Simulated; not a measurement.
# Lattice dynamics of H (Cmcm, 4 atoms in the cell)

The cell of H (Cmcm, 4 atoms in the cell) is at rest. What are its phonons? After the zone centre comes a 4×4×1 q mesh on a 8×8×4 k mesh.

Method: DFT r2SCAN, scalar-relativistic, plane waves, PAW.

### Step 1. The structure

It takes space group Cmcm (No. 63, orthorhombic). Conventional cell: a = 4.739 Å, b = 7.704 Å, c = 9.639 Å, α = 90.00°, β = 90.00°, γ = 90.00°. H has 1 H at 0.74 Å nearest.

### Step 2. Modes at Γ

The cell comes from relaxations at this level that are not shown. The zone centre comes first: it holds the modes that light can see, as far as symmetry allows. The response to a homogeneous field gives the Born charges and the dielectric tensor.

Contents of input.yaml:

```yaml
crystal:
  lattice:
    - [2.3692825942, -3.8521786193, 0.0]
    - [2.3692825942, 3.8521786193, 0.0]
    - [0.0, 0.0, 9.6386993061]
  atoms:
    - { symbol: H, position: [0.5380033852, 0.4619966148, 0.976425055] }
    - { symbol: H, position: [0.4619966148, 0.5380033852, 0.023574945] }
    - { symbol: H, position: [0.4619966148, 0.5380033852, 0.476425055] }
    - { symbol: H, position: [0.5380033852, 0.4619966148, 0.523574945] }
kpoints:
  mp_grid: { grid: [8, 8, 4] }
hamiltonian:
  xc: r2scan
scf:
  occupations: { method: fixed }
output:
  eigenvalues: true
phonons:
  method: dfpt
  dielectric: true
  rigid_motions: translations
```

Started as:

```
> dft run input.yaml --threads 4 --pin off --max-ram 7168MiB --backend cpu --events-out ev --progress --plain --runs-dir out
```

What it wrote:

```text
Engine: dft, aarch64-unknown-linux-gnu
Pseudopotentials: kind: paw
Pseudopotential: H, paw, valence charge 1, recommended cutoff 500 eV (meta_gga), H.paw
Functional definition: r2SCAN
  parameter k0 = 0.174
  parameter k1 = 0.065
  parameter a1 = 4.9479
  exchange = r2scan_x(k0 = k0, k1 = k1, a1 = a1)
  correlation = r2scan_c
Crystal: 4 atoms, lattice volume = 175.943 Å³
Basis set: ecut = 500 eV, 4501 PW (Γ), exchange–correlation on 180×180×360 points (125 copies of the dense FFT grid, shifted against one another)
Bands: 6, of which v1, the nominal top of the filled ones, is band 2 counted from 1 (1 counted from 0)
Symmetry: 8 space group operations
k-points: 132 of 256 (irreducible under 1 space group operation, time reversal used)
Non-local potential: H, projectors of the file, l = 0: 2, l = 1: 1
PAW form: soft (Blöchl's): semilocal exchange-correlation on the pseudo side does not see the compensation charge
PAW one-centre angular grid: H, 302 points (default); XC on 160 Gauss nodes
Initial density: superposition of atomic densities (neutral atoms: chi_scale 0, normalization atom), corrected by the library's trained network
Initial wavefunctions: pseudopotential atomic-orbital guess
Functional: x = r2scan, c = r2scan; τ floored in thin density (d = 2e-4 eV/Å³)
SCF iter   1: F=—  HF=-63.846017 eV  |F-HF|=—  |Δ(HF+E_count)|=         —  Δρ=8.84e-4  dr2=1.40e-3  dr2_τ=2.59e-2  ethr=1.77e-3  ⟨swp⟩=4.7  Hψ=5831  notcnv=0  defer=244
preconditioner: auto → none  [insulator: Δε(μ)=10.519 eV  Ē_g=12.019 eV  n_scr=4 (ndim 8)  ℏωp=5.6 eV  f_vac=0.565  ε∞_Penn≈1.2]
SCF iter   2: F=—  HF=-63.778393 eV  |F-HF|=—  |Δ(HF+E_count)|=   6.76e-2  Δρ=2.85e-4  dr2=4.86e-5  dr2_τ=1.90e-5  ethr=3.50e-5  ⟨swp⟩=4.0  Hψ=3178  notcnv=0  defer=264
SCF iter   3: F=—  HF=-63.778567 eV  |F-HF|=—  |Δ(HF+E_count)|=   1.74e-4  Δρ=1.35e-4  dr2=1.14e-5  dr2_τ=4.23e-6  ethr=1.22e-6  ⟨swp⟩=3.0  Hψ=1637  notcnv=0  defer=264
SCF iter   4: F=—  HF=-63.778661 eV  |F-HF|=—  |Δ(HF+E_count)|=   9.41e-5  Δρ=7.12e-6  dr2=1.31e-7  dr2_τ=1.82e-9  ethr=2.85e-7  ⟨swp⟩=3.0  Hψ=1609  notcnv=0  defer=264
SCF iter   5: F=—  HF=-63.778663 eV  |F-HF|=—  |Δ(HF+E_count)|=   1.63e-6  Δρ=1.51e-6  dr2=6.84e-9  dr2_τ=7.24e-11  ethr=3.28e-9  ⟨swp⟩=2.0  Hψ=1320  notcnv=0  defer=264
SCF iter   6: F=-63.778663 eV  HF=-63.778663 eV  |F-HF|=1.77e-9  |Δ(HF+E_count)|=   3.18e-8  Δρ=1.32e-7  dr2=3.29e-11  dr2_τ=2.01e-12  ethr=2.50e-12  ⟨swp⟩=9.0  Hψ=7188  notcnv=0
SCF 1 converged in 6 iterations: F = -63.778663 eV  dr2 = 3.29e-11
  greatest PAW one-centre occupation: 0.375 electrons in one spin orbital (limit 2), on the H atom at site 3 (counted from 0), in its partial waves of l = 0
NSCF: frozen V_eff on 2 k-points
DFPT response loops at Γ: preconditioner auto → none (the input reference at scf.mixing.eps_inf says where Resta's filter doesn't serve); β = 0.50; Broyden in place of MSR1
SCF converged after 6 iterations
Free energy (F): -63.778663 eV
Harris-Foulkes:  -63.778663 eV  (|F-HF|=1.77e-9)
Internal energy: -63.778663 eV  (E = F + TS)
E sigma→0 (E₀):  -63.778663 eV
Fermi energy:    -10.361257 eV
--- Per-component energies (eV) ---
  E_band       = -41.655896
  E_kinetic    = 54.163948
  E_local      = -126.145767  (includes V_loc(G=0)·N_el)
  E_nonlocal   = 6.874050
  E_hartree    = 36.863999
  E_xc         = -35.559148
  E_vxc        = -50.302796  (∫ρ·V_xc dr)
  E_paw        = -2.353554  (= ΣΔE_a)
  E_vpaw       = -3.070775  (= ΣTr[D̂ρ^β])
  E_aug_tail   = -0.001803  (compensation charges beyond the density's cutoff)
  E_vtau       = 3.099300  (kinetic-family band-sum trace: ∫τ·v_τ [+ j·A + Jᵃ·Aᵃ] dr)
  E_ewald      = 2.379612
  E_smearing   = -0.000000  (= −TS)
  E_closure    = 0.000000  (closes the sum)
  Σ components = -63.778663   (vs F -63.778663, Δ=0.00e0)
--- Band table (eV; the first three rows and the last of 132) ---
  k-point 0: bands = ["-10.5005", "-10.4645", "0.8514", "1.3673", "3.3300", "3.5614"]
  k-point 1: bands = ["-10.4952", "-10.4698", "0.9252", "1.2916", "3.3335", "3.4926"]
  k-point 2: bands = ["-10.4825", "-10.4825", "1.1073", "1.1073", "3.3831", "3.3831"]
  k-point 131: bands = ["-10.3753", "-10.3753", "1.2280", "1.2280", "3.4756", "3.4756"]
--- Phonons (Γ-DFPT): 3 representative perturbations + reference, on 132 of 256 k-points (Σ response iterations 15) ---
  k mesh reduced under 1 symmetry operation, with k and −k counted as one. Each operation leaves every solved perturbation unchanged. A smaller set is not considered because the functional reads the kinetic-energy density
  ASR residual: 1.336e-4 → 0.000e0 eV/Å²; symmetrization residual: 7.609e-7 eV/Å²
  ASR residual per site (eV/Å²): 1.34e-4 1.34e-4 1.34e-4 1.34e-4
  Γ frequencies (cm⁻¹): -15.11 -12.93 0.00 0.00 0.00 29.65 32.95 46.36 70.98 84.42 4440.16 4440.28
  ε∞ (high-frequency dielectric tensor):
        1.106988    -0.000000    -0.000000
       -0.000000     1.134168     0.000000
       -0.000000     0.000000     1.121217
  softest optical mode at Γ: -15.11 cm⁻¹; the repairs (sum rule, projections) moved no ω² at Γ by more than (6.21 cm⁻¹)²
  Born effective charges Z* (e; rows j = field, columns β = displacement):
    site 0:
         0.00000    0.00000    0.00000
         0.00000    0.00000   -0.00023
        -0.00000   -0.00022    0.00000
    site 1:
         0.00000    0.00000    0.00000
         0.00000    0.00000   -0.00023
        -0.00000   -0.00022    0.00000
    site 2:
         0.00000   -0.00000   -0.00000
        -0.00000    0.00000    0.00023
         0.00000    0.00022    0.00000
    site 3:
         0.00000   -0.00000   -0.00000
        -0.00000    0.00000    0.00023
         0.00000    0.00022    0.00000
  Z* charge neutrality: 1.867e-4 e pre-enforcement
  k-mesh period / interband length: 36.2 Å / 0.54 Å = 67.32 at k = (-0.5000, -0.5000, 0.0000), direct gap 11.285 eV — 14 or more, which is no proof of convergence
  optical modes at Γ without the LO–TO term, one row a degenerate level:
      ω (cm⁻¹)  modes    IR ((D/Å)²/amu)
        -15.11      1             0.0000
        -12.93      1             0.0000
         29.65      1             0.0000
         32.95      1             0.0000
         46.36      1             0.0000
         70.98      1             0.0000
         84.42      1             0.0000
       4440.16      1             0.0000
       4440.28      1             0.0000
  optical modes at Γ + LO–TO along q̂ = [1.0000, 0.0000, 0.0000]:
      ω (cm⁻¹)  modes    IR ((D/Å)²/amu)
        -15.11      1             0.0000
        -12.93      1             0.0000
         29.65      1             0.0000
         32.95      1             0.0000
         46.36      1             0.0000
         70.98      1             0.0000
         84.42      1             0.0000
       4440.16      1             0.0000
       4440.28      1             0.0000
  optical modes at Γ + LO–TO along q̂ = [0.0000, 1.0000, 0.0000]:
      ω (cm⁻¹)  modes    IR ((D/Å)²/amu)
        -15.11      1             0.0000
        -12.93      1             0.0000
         29.65      1             0.0000
         32.95      1             0.0000
         46.36      1             0.0000
         70.98      1             0.0000
         84.42      1             0.0000
       4440.16      1             0.0000
       4440.28      1             0.0000
  optical modes at Γ + LO–TO along q̂ = [0.0000, 0.0000, 1.0000]:
      ω (cm⁻¹)  modes    IR ((D/Å)²/amu)
        -15.11      1             0.0000
        -12.93      1             0.0000
         29.65      1             0.0000
         32.95      1             0.0000
         46.36      1             0.0000
         70.98      1             0.0000
         84.42      1             0.0000
       4440.16      1             0.0000
       4440.28      1             0.0000
```

Elapsed: 35 s, on 4 threads of Arm Neoverse V2, shared host; peak memory 1.9 GiB.

Numbers from this step:

```yaml
gap_on_the_k_mesh: 11.21 eV
volume_per_atom: 43.99 Å³
sum_rule_residual_before_enforcement: 1.34e-4 eV/Å²
miss_of_the_charge_sum_rule: 1.87e-4 e
point_group: mmm
highest_optical_mode_at_the_zone_centre_no_lo_to_term: 4440 cm⁻¹
lowest_optical_zone_centre_mode: -15.11 cm⁻¹
mean_high_frequency_dielectric_constant: 1.121
largest_born_charge_third_of_the_trace: 0 e
top_of_the_zone_centre_spectrum_with_the_field: 4440 cm⁻¹
```

Patterns of degenerate modes are one choice out of their space. Modes at Γ (negative means imaginary):

```
mode  frequency (cm⁻¹)  symmetry
   1             -15.1       B1u
   2             -12.9        Au
   3               0.0  acoustic
   4               0.0  acoustic
   5               0.0  acoustic
   6              29.6       B2u
   7              33.0       B2g
   8              46.4       B1g
   9              71.0       B3g
  10              84.4        Ag
  11            4440.2       B3g
  12            4440.3        Ag
```

Displacements in mode 1 (-15.1 cm⁻¹), the largest set to 1:
```
H1   0.00 -1.00  0.00
H2   0.00 -1.00  0.00
H3   0.00  1.00  0.00
H4   0.00  1.00  0.00
```

Displacements in mode 2 (-12.9 cm⁻¹), the largest set to 1:
```
H1  -1.00  0.00  0.00
H2  -1.00  0.00  0.00
H3   1.00  0.00  0.00
H4   1.00  0.00  0.00
```

Optical modes at the zone centre, without and with the macroscopic field of the longitudinal modes; each column is sorted by frequency, so a row need not hold one and the same mode. Modes with and without the field, by row:

```
rank among optical modes  no field (cm⁻¹)  q along (1, 0, 0) (cm⁻¹)
                       1            -15.1                     -15.1
                       2            -12.9                     -12.9
                       3             29.6                      29.6
                       4               33                        33
                       5             46.4                      46.4
                       6               71                        71
                       7             84.4                      84.4
                       8             4440                      4440
                       9             4440                      4440
```

Born charge (rows field, columns displacement) (e), principal values of the symmetric part by kind of site:

```
atom  atoms with these values      low  middle    high    mean
  H1                        4  -0.0002  0.0000  0.0002  0.0000
```

In full for H1:

```
 0.0000  0.0000  0.0000
 0.0000  0.0000 -0.0002
 0.0000 -0.0002  0.0000
```

High-frequency dielectric tensor:

```
1.11 0.00 0.00
0.00 1.13 0.00
0.00 0.00 1.12
```

Before it was imposed, the acoustic sum rule was missed by 1.3e-4 eV/Å² and the charge sum rule by 1.9e-4 e. Small misses are needed for a sound result but don't prove that mesh and cutoff are converged. The lowest optical mode is imaginary, 15.1i cm⁻¹, so the energy falls along it.

### Step 3. The dispersion

The mesh has a single point along some directions, so zone-edge points there are not solved. Linear response on a 4×4×1 q mesh gives force constants as far as a supercell of that size would, and the tensors from the zone-centre run are typed in so that the long-range dipole term is interpolated apart.

input.yaml, the sections that differ from step 2:

```yaml
phonons:
  method: dfpt
  qmesh: [4, 4, 1]
  temperatures: { t_max: 1000, t_step: 50 }
  qpath:
    path:
      - [[0.0, 0.0, 0.0], [-0.5, 0.5, 0.0], [-0.34457164, 0.65542836, 0.0]]
      - [[0.34457164, 0.34457164, 0.0], [0.0, 0.0, 0.0], [0.0, 0.0, 0.5], [0.34457164, 0.34457164, 0.5]]
      - [[-0.34457164, 0.65542836, 0.5], [-0.5, 0.5, 0.5], [-0.5, 0.5, 0.0]]
      - [[0.0, 0.0, 0.0], [0.0, 0.5, 0.0], [0.0, 0.5, 0.5], [0.0, 0.0, 0.5], [-0.5, 0.5, 0.5]]
    npoints: 10
  non_analytic_term:
    high_frequency_dielectric_tensor: [[1.107, 0.0, 0.0], [0.0, 1.1342, 0.0], [0.0, 0.0, 1.1212]]
    born_effective_charges:
      - { species: H, tensor: [[0.0, 0.0, 0.0], [0.0, 0.0, -0.0002], [0.0, -0.0002, 0.0]] }
      - { species: H, tensor: [[0.0, 0.0, 0.0], [0.0, 0.0, -0.0002], [0.0, -0.0002, 0.0]] }
      - { species: H, tensor: [[0.0, 0.0, 0.0], [0.0, 0.0, 0.0002], [0.0, 0.0002, 0.0]] }
      - { species: H, tensor: [[0.0, 0.0, 0.0], [0.0, 0.0, 0.0002], [0.0, 0.0002, 0.0]] }
    source: "zone-centre run at this cell"
# crystal, kpoints, hamiltonian, scf, output: as in step 2
```

What it wrote:

```text
Warning: phonons: the dynamical matrix that this run interpolates holds no multipole term above the dipole-dipole one, and a site of this crystal is no centre of inversion, so its interpolated transverse optical and acoustic branches and sound speeds can stay off near Gamma, and the density of states and the thermodynamics with them. What a run solves at a wave vector of phonons.qpoints, Gamma apart, where the deck admits one, is free of this, and under fd what a larger phonons.supercell samples
[...]
Crystal: 4 atoms, lattice volume = 175.943 Å³
Basis set: ecut = 500 eV, 4501 PW (Γ), exchange–correlation on 180×180×360 points (125 copies of the dense FFT grid, shifted against one another)
Bands: 6, of which v1, the nominal top of the filled ones, is band 2 counted from 1 (1 counted from 0)
Symmetry: 8 space group operations
k-points: 132 of 256 (irreducible under 1 space group operation, time reversal used)
[...]
SCF iter   1: F=—  HF=-63.846017 eV  |F-HF|=—  |Δ(HF+E_count)|=         —  Δρ=8.84e-4  dr2=1.40e-3  dr2_τ=2.59e-2  ethr=1.77e-3  ⟨swp⟩=4.7  Hψ=5831  notcnv=0  defer=244
[...]
SCF iter   7: F=-63.778663 eV  HF=-63.778663 eV  |F-HF|=9.81e-12  |Δ(HF+E_count)|=   2.10e-9  Δρ=2.45e-8  dr2=1.52e-12  dr2_τ=5.06e-14  ethr=1.00e-12  ⟨swp⟩=11.0  Hψ=7079  notcnv=0
SCF 1 converged in 7 iterations: F = -63.778663 eV  dr2 = 1.52e-12
[...]
NSCF: frozen V_eff on 63 k-points
[...]
SCF converged after 7 iterations
Free energy (F): -63.778663 eV
[...]
Internal energy: -63.778663 eV  (E = F + TS)
E sigma→0 (E₀):  -63.778663 eV
Fermi energy:    -10.361248 eV
[...]
--- Band table (eV; the first three rows and the last of 132) ---
[...]
ASR residual: 8.379e-5 → 0.000e0 eV/Å²; symmetrization residual: 7.548e-7 eV/Å²
  ASR residual per site (eV/Å²): 8.38e-5 8.38e-5 8.38e-5 8.38e-5
[...]
--- Phonons (arbitrary-q DFPT): 7 irreducible q on the 4×4×1 mesh ---
  q = [0.0000, 0.0000, 0.0000] (star 1, of the zone-centre solve; hermiticity 6.62e-8, symmetrization 3.25e-10): -15.12 -12.94 -0.00 -0.00 0.01 29.65 32.89 46.32 70.95 84.39 4440.16 4440.29
  q = [0.0000, 0.2500, 0.0000] (star 4, 3 solved perturbations on 256 of 256 k-point pairs: no pair is spared here; hermiticity 3.08e-8, symmetrization 6.23e-16): -29.58 -7.73 -2.38 12.61 18.21 20.04 29.32 51.98 64.24 83.19 4440.24 4440.50
[...]
sum rule: each row above includes the acoustic sum rule's correction from the zone centre's row sums; it moved no ω² by more than (4.76 cm⁻¹)²
  mesh force constants: q→R imaginary residual 0.00e0; ASR residual 8.379e-5 → 0.000e0 eV/Å²; symmetrization residual 1.421e-14 eV/Å²
  interpolated dispersion: 115 rows × 12 modes
  density of states and harmonic sums: on the 16×16×7 q-mesh, interpolated from the force constants of a 4×4×1 supercell (with the dipole–dipole term of supplied tensors)
  largest difference from the sums on the solved wave vectors: F 2.67e-2 eV, S 3.04e-5 and C_V 2.78e-6 eV/K
  zero-point energy: 0.566805 eV/cell   skipped modes (ω ≤ 0): 801, of them read as no rigid motion or as one in doubt: 798 (2.704e0 modes/cell left out, lowest -61.35 cm⁻¹)   left out of the sums: 2.25e-1 of the cell's modes: C_V's classical limit lies that fraction below 3 k_B per atom; for a crystal, a wire or a layer, F and S can be off by more, and a phonons.interpolated_qmesh denser along its periods is the remedy for the sampling
```

Run time: 2.4 min. Hardware: 4 threads; peak memory 2 GiB.

Numbers from this step:

```
sum-rule residual before enforcement                          : 8.38e-5 eV/Å²
lowest optical zone-centre mode                               : -15.12 cm⁻¹
lowest mode on the q mesh (acoustic modes at Γ apart)         : -61.35 cm⁻¹
highest frequency at a solved wavevector (no LO-TO term at Γ) : 4441 cm⁻¹
```

Frequencies (cm⁻¹) solved at each irreducible wavevector; negative means imaginary. Frequencies by wavevector, by row:

| q in reciprocal lattice units | star | mode 1 | mode 2 | mode 3 | mode 4 | mode 10 | mode 11 | mode 12 |
| --- | --- | --- | --- | --- | --- | --- | --- | --- |
| 0 0 0 | 1 | -15.1 | -12.9 | 0 | 0 | 84.4 | 4440 | 4440 |
| 0 0.25 0 | 4 | -29.6 | -7.7 | -2.4 | 12.6 | 83.2 | 4440 | 4440 |
| 0 -0.5 0 | 2 | -60.3 | -11.8 | 10.5 | 18 | 92.3 | 4440 | 4441 |
| 0.25 0.25 0 | 2 | -18.7 | -14.5 | 15.3 | 20.5 | 67.9 | 4440 | 4441 |
| 0.25 -0.5 0 | 4 | -57.7 | -18.7 | 12.1 | 18.6 | 72.7 | 4441 | 4441 |
| 0.25 -0.25 0 | 2 | -38 | -21.6 | -21.6 | 14.8 | 77.7 | 4440 | 4441 |
| -0.5 -0.5 0 | 1 | -61.4 | -51.7 | -50.1 | -6 | 69.8 | 4441 | 4441 |

Symmetry leaves 7 wavevectors to solve. The lowest mode among them, the acoustic zeros apart, lies at q = (-0.5, -0.5, 0) and is imaginary, 61.4i cm⁻¹, so the energy falls along it.

### Step 4. Isotope substitution

An isotope changes the mass and not the force constants, so no new electronic calculation is needed; the shifts show which modes move this element.

The same force constants with the mass of H changed from 1.008 to 2.014 u (phonopy, no LO-TO term). Both lists are sorted by frequency. Modes under 3 cm⁻¹ are left out. Isotope shifts, by row, the first 40 of 44 rows:

```csv
q,rank,natural mass (cm⁻¹),changed mass (cm⁻¹)
0 0 0,1,-15.12,-10.69
0 0 0,2,-12.94,-9.15
0 0 0,6,29.65,20.98
0 0 0,7,32.89,23.27
0 0 0,8,46.32,32.77
0 0 0,9,70.95,50.19
0 0 0,10,84.39,59.7
0 0 0,11,4440,3141
0 0 0,12,4440,3141
0 0.25 0,1,-29.58,-20.93
0 0.25 0,2,-7.73,-5.47
0 0.25 0,4,12.61,8.92
0 0.25 0,5,18.21,12.89
0 0.25 0,6,20.04,14.18
0 0.25 0,7,29.32,20.74
0 0.25 0,8,51.98,36.77
0 0.25 0,9,64.24,45.45
0 0.25 0,10,83.19,58.85
0 0.25 0,11,4440,3141
0 0.25 0,12,4440,3141
0 -0.5 0,1,-60.31,-42.66
0 -0.5 0,2,-11.83,-8.37
0 -0.5 0,3,10.52,7.45
0 -0.5 0,4,18,12.73
0 -0.5 0,5,26.31,18.61
0 -0.5 0,6,26.86,19
0 -0.5 0,7,30.95,21.89
0 -0.5 0,8,31.73,22.45
0 -0.5 0,9,73.1,51.71
0 -0.5 0,10,92.35,65.34
0 -0.5 0,11,4440,3141
0 -0.5 0,12,4441,3142
0.25 0.25 0,1,-18.68,-13.21
0.25 0.25 0,2,-14.54,-10.29
0.25 0.25 0,3,15.32,10.84
0.25 0.25 0,4,20.47,14.48
0.25 0.25 0,5,25.03,17.71
0.25 0.25 0,6,28.41,20.1
0.25 0.25 0,7,28.86,20.41
0.25 0.25 0,8,42.42,30.01
```

With one element every mode shifts by -29.26 %.

### Step 5. What came out

| Property | Result |
| --- | --- |
| space group (within 0.01 Å) | Cmcm |
| volume per atom | 44.0 Å³ |
| gap on the k-mesh | 11.2 eV |
| highest optical mode at the zone centre (no LO-TO term) | 4440 cm⁻¹ |
| top of the zone-centre spectrum with the field | 4440 cm⁻¹ |
| lowest optical zone-centre mode | -15.1 cm⁻¹ |
| mean high-frequency dielectric constant | 1.12 |
| largest Born charge (third of the trace) | 0 e |
| lowest mode on the q mesh (acoustic modes at Γ apart) | -61.4 cm⁻¹ |
| imaginary modes on the 4×4×1 q mesh | yes |

What this shows: Modes are clearly imaginary (beyond 10i cm⁻¹) at 7 of the 7 irreducible wavevectors, most at q = (-0.5, -0.5, 0) (61.4i cm⁻¹), so this structure is not a minimum of the energy. The optical modes at Γ span -15 to 4440 cm⁻¹ (negative means imaginary). The macroscopic field leaves the top of the zone-centre spectrum where it is. The q mesh is too sparse to interpolate, so only the solved wavevectors are given. Molecules or layers are held here by dispersion, which a functional without a dispersion term lacks, so the volume and the soft modes are poorly fixed (LDA binds such crystals far too tightly, GGAs too loosely). The program warns that the interpolation holds no quadrupole term, so branches close to Γ can be off in this crystal. These are harmonic frequencies at zero temperature: anharmonic shifts, linewidths and thermal expansion are left out.

[Logs are printed without paths, hosts, clocks, repeated set-up lines and the standing remarks that a program may print on its own settings, such as how far it seeks lower states.]

[Hosts, paths, dates, database ids (printed as entryN), source tags and the programs' standing remarks are cut or masked in the printed files.]
